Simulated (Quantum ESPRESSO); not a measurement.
# Fixed-spin-moment curve of CeAg

Wanted: E(M) for CeAg from a parallel start.

Method: PBE; plane waves with SSSP 1.3 efficiency PBE potentials, no spin-orbit coupling, in Quantum ESPRESSO 7.5.

Most raw output is cut from this account.

### Step 1. The structure

Symmetry: P4/mmm, No. 123, tetragonal system. Conventional cell: a = 3.739 Å, b = 3.739 Å, c = 3.811 Å, α = 90.00°, β = 90.00°, γ = 90.00°. Nearest to Ce lie 8 Ag at 3.26 Å. Ag has 8 Ce at 3.26 Å nearest. Farther neighbours are not listed.

The cell comes from the Crystallography Open Database.

### Step 2. The free run

ASE passes magmoms on as starting_magnetization. pw.x reads values of 1 or more as Bohr magnetons; where all are smaller, it reads them as fractions of the valence charge.

Contents of pw.py:

```python
from ase import Atoms
from ase.calculators.espresso import Espresso, EspressoProfile

atoms = Atoms(['Ce', 'Ag'],
    cell=[[3.739, 0.0, 0.0],
         [0.0, 3.739, 0.0],
         [0.0, 0.0, 3.811]],
    scaled_positions=[[0.5, 0.5, 0.5],
         [0.0, 0.0, 0.0]],
    pbc=True,
    magmoms=[1.0, 0.0])
input_data = {
    'control': {'calculation': 'scf', 'prefix': 'pwscf', 'outdir': './tmp', 'disk_io': 'nowf'},
    'system': {'ecutwfc': 60.0, 'ecutrho': 400.0, 'nbnd': 23, 'occupations': 'smearing', 'smearing': 'fd', 'degauss': 0.00999582, 'nspin': 2},
    'electrons': {'conv_thr': 4e-09, 'electron_maxstep': 150, 'mixing_beta': 0.3},
}
atoms.calc = Espresso(
    profile=EspressoProfile(command='mpirun -n 2 pw.x -nk 2', pseudo_dir='pseudo'),
    pseudopotentials={'Ce': 'Ce.paw.z_12.atompaw.wentzcovitch.v1.2.upf', 'Ag': 'Ag_ONCV_PBE-1.0.oncvpsp.upf'},
    input_data=input_data,
    kpts=(8, 8, 8),
    koffset=(0, 0, 0))
atoms.get_potential_energy()
energy = atoms.calc.results['free_energy']
print(f'free energy: {energy:.6f} eV')
print('site moments (muB):', atoms.get_magnetic_moments().round(3))
```

Command:

```sh
> OMP_NUM_THREADS=1 python3 pw.py > pw.log
```

It took 2.6 min on 2 MPI ranks of Arm Neoverse V2, shared host; peak memory 0.8 GiB; 5.3 min of CPU time.

Spin moment in the atom's sphere by atom:

```csv
atom,spin moment in the atom's sphere (μB)
Ce1,0.989
Ag2,0.022
```

Numbers from this step:

```yaml
smearing_term_ts: 0.4295 eV
magnetization: 1.172 μB
absolute_magnetization: 1.175 μB
final_state: ferromagnetic
```

### Step 3. Moment fixed at 0 μB

The two spin channels are filled to separate Fermi energies, so that the total moment meets the target. Half of the up one less the down one is the slope dE/dM.

Changes to pw.py since step 2:

```diff
@@ -10,6 +10,6 @@
     pbc=True,
-    magmoms=[1.0, 0.0])
+    magmoms=[0.05, 0.0])
 input_data = {
     'control': {'calculation': 'scf', 'prefix': 'pwscf', 'outdir': './tmp', 'disk_io': 'nowf'},
-    'system': {'ecutwfc': 60.0, 'ecutrho': 400.0, 'nbnd': 23, 'occupations': 'smearing', 'smearing': 'fd', 'degauss': 0.00999582, 'nspin': 2},
+    'system': {'ecutwfc': 60.0, 'ecutrho': 400.0, 'nbnd': 23, 'occupations': 'smearing', 'smearing': 'fd', 'degauss': 0.00999582, 'nspin': 2, 'tot_magnetization': 0.0},
     'electrons': {'conv_thr': 4e-09, 'electron_maxstep': 150, 'mixing_beta': 0.3},
```

Contents of espresso.pwi:

```
&CONTROL
   calculation      = 'scf'
   outdir           = './tmp'
   prefix           = 'pwscf'
   disk_io          = 'nowf'
   pseudo_dir       = 'pseudo'
/
&SYSTEM
   nbnd             = 23
   tot_magnetization = 0.0
   ecutwfc          = 60.0
   ecutrho          = 400.0
   occupations      = 'smearing'
   degauss          = 0.00999582
   smearing         = 'fd'
   nspin            = 2
   starting_magnetization(1) = 0.05
   starting_magnetization(2) = 0.0
   ntyp             = 2
   nat              = 2
   ibrav            = 0
/
&ELECTRONS
   electron_maxstep = 150
   conv_thr         = 4e-09
   mixing_beta      = 0.3
/
&IONS
/
&CELL
/
&FCP
/
&RISM
/
ATOMIC_SPECIES
Ce  140.116 Ce.paw.z_12.atompaw.wentzcovitch.v1.2.upf
Ag  107.8682 Ag_ONCV_PBE-1.0.oncvpsp.upf

K_POINTS automatic
8 8 8  0 0 0

CELL_PARAMETERS angstrom
3.73900000000000 0.00000000000000 0.00000000000000
0.00000000000000 3.73900000000000 0.00000000000000
0.00000000000000 0.00000000000000 3.81100000000000

ATOMIC_POSITIONS angstrom
Ce  1.8695000000 1.8695000000 1.9055000000  
Ag  0.0000000000 0.0000000000 0.0000000000
```

Command:

```sh
> OMP_NUM_THREADS=1 python3 pw.py > pw.log
```

The job ended after 2.8 min (2 MPI ranks; peak memory 0.8 GiB; 5.7 min of CPU time).

Numbers from this step:

- magnetization: 0 μB
- absolute magnetization: 0 μB
- half the difference of the two Fermi energies: 0 meV
- largest moment: 0 μB

### Step 4. Moment fixed at 0.295 μB

Changes to pw.py since step 3:

```diff
@@ -10,6 +10,6 @@
     pbc=True,
-    magmoms=[0.05, 0.0])
+    magmoms=[0.295, 0.0])
 input_data = {
     'control': {'calculation': 'scf', 'prefix': 'pwscf', 'outdir': './tmp', 'disk_io': 'nowf'},
-    'system': {'ecutwfc': 60.0, 'ecutrho': 400.0, 'nbnd': 23, 'occupations': 'smearing', 'smearing': 'fd', 'degauss': 0.00999582, 'nspin': 2, 'tot_magnetization': 0.0},
+    'system': {'ecutwfc': 60.0, 'ecutrho': 400.0, 'nbnd': 24, 'occupations': 'smearing', 'smearing': 'fd', 'degauss': 0.00999582, 'nspin': 2, 'tot_magnetization': 0.295},
     'electrons': {'conv_thr': 4e-09, 'electron_maxstep': 150, 'mixing_beta': 0.3},
```

Command:

```sh
> OMP_NUM_THREADS=1 python3 pw.py > pw.log
```

Run time: 2.1 min. Hardware: 2 MPI ranks; peak memory 0.81 GiB; 4.1 min of CPU time.

Spin moment in the atom's sphere by atom:

| atom | spin moment in the atom's sphere (μB) |
| --- | --- |
| Ce1 | 0.317 |
| Ag2 | -0.010 |

Read from the output:

```
magnetization                                 : 0.295 μB
absolute magnetization                        : 0.34 μB
half the difference of the two Fermi energies : -35.1 meV
```

### Step 5. Moment fixed at 0.591 μB

Changes to pw.py since step 4:

```diff
@@ -10,6 +10,6 @@
     pbc=True,
-    magmoms=[0.295, 0.0])
+    magmoms=[0.591, 0.0])
 input_data = {
     'control': {'calculation': 'scf', 'prefix': 'pwscf', 'outdir': './tmp', 'disk_io': 'nowf'},
-    'system': {'ecutwfc': 60.0, 'ecutrho': 400.0, 'nbnd': 24, 'occupations': 'smearing', 'smearing': 'fd', 'degauss': 0.00999582, 'nspin': 2, 'tot_magnetization': 0.295},
+    'system': {'ecutwfc': 60.0, 'ecutrho': 400.0, 'nbnd': 24, 'occupations': 'smearing', 'smearing': 'fd', 'degauss': 0.00999582, 'nspin': 2, 'tot_magnetization': 0.591},
     'electrons': {'conv_thr': 4e-09, 'electron_maxstep': 150, 'mixing_beta': 0.3},
```

Command:

```sh
> OMP_NUM_THREADS=1 python3 pw.py > pw.log
```

Wall time 2.5 min (2 MPI ranks); peak memory 0.8 GiB; 4.9 min of CPU time.

Numbers from this step:

```
magnetization                                 : 0.591 μB
absolute magnetization                        : 0.622 μB
half the difference of the two Fermi energies : -50.5 meV
largest moment                                : 0.5921 μB
```

### Step 6. All moments

The runs not shown differ in the target, the start and the number of states alone. The point at 1.17 μB is the free run, entered with slope zero.

Energy over the lowest against total spin moment:

```
total spin moment (μB a cell)  energy over the lowest (meV a cell)
                        0.000                                 38.9
                        0.295                                 33.4
                        0.591                                 20.1
                        0.886                                 6.21
                        1.172                                    0
                        1.181                              0.00280
                        1.477                                 9.34
                        1.772                                 38.0
```

The dE/dM by total spin moment:

```csv
total spin moment (μB a cell),dE/dM (meV/μB)
0.000,0.0258
0.295,-35.1
0.591,-50.5
0.886,-38.9
1.172,0
1.181,1.66
1.477,63.5
1.772,131
```

The largest site moment by total spin moment:

```csv
total spin moment (μB a cell),largest site moment (μB)
0.000,4.8e-5
0.295,0.317
0.591,0.592
0.886,0.814
1.172,0.989
1.181,0.994
1.477,1.14
1.772,1.27
```

### Step 7. Results

| Quantity | Value |
| --- | --- |
| moment of the free run | 1.17 μB a cell |
| energy at zero total moment | 38.9 meV a cell over the lowest |
| ΔE/ΔM² from the lowest point to 1.48 and to 0.89 μB | 100 and 76 meV/μB² |

**Reading.** At zero total moment the site moments vanish, so the 39 meV a cell is the energy of forming them. The points show one minimum alone. The cell holds one seeded atom, so opposed orders, which may lie lower, cannot form in it. Open 4f shells have many stationary orbital fillings, so the state need not be the lowest, and spin-only moments miss the orbital part. Without a U the 4f states are treated as itinerant, which they seldom are. Energies are free energies at an electronic temperature of 1580 K, which lowers moments and differences where the moments are itinerant.

[Logs and program files are shortened in this print: banners, set-up blocks, solver, clock and traceback lines can be left out without a mark of their own.]

[Logs are printed without paths, hosts, clocks, repeated set-up lines and the standing remarks that a program may print on its own settings, such as how far it seeks lower states.]

[Hosts, paths, dates, database ids (printed as entryN), source tags and the programs' standing remarks are cut or masked in the printed files.]

[Where a cell is said to come from a database of computed structures, the database is the Materials Project.]
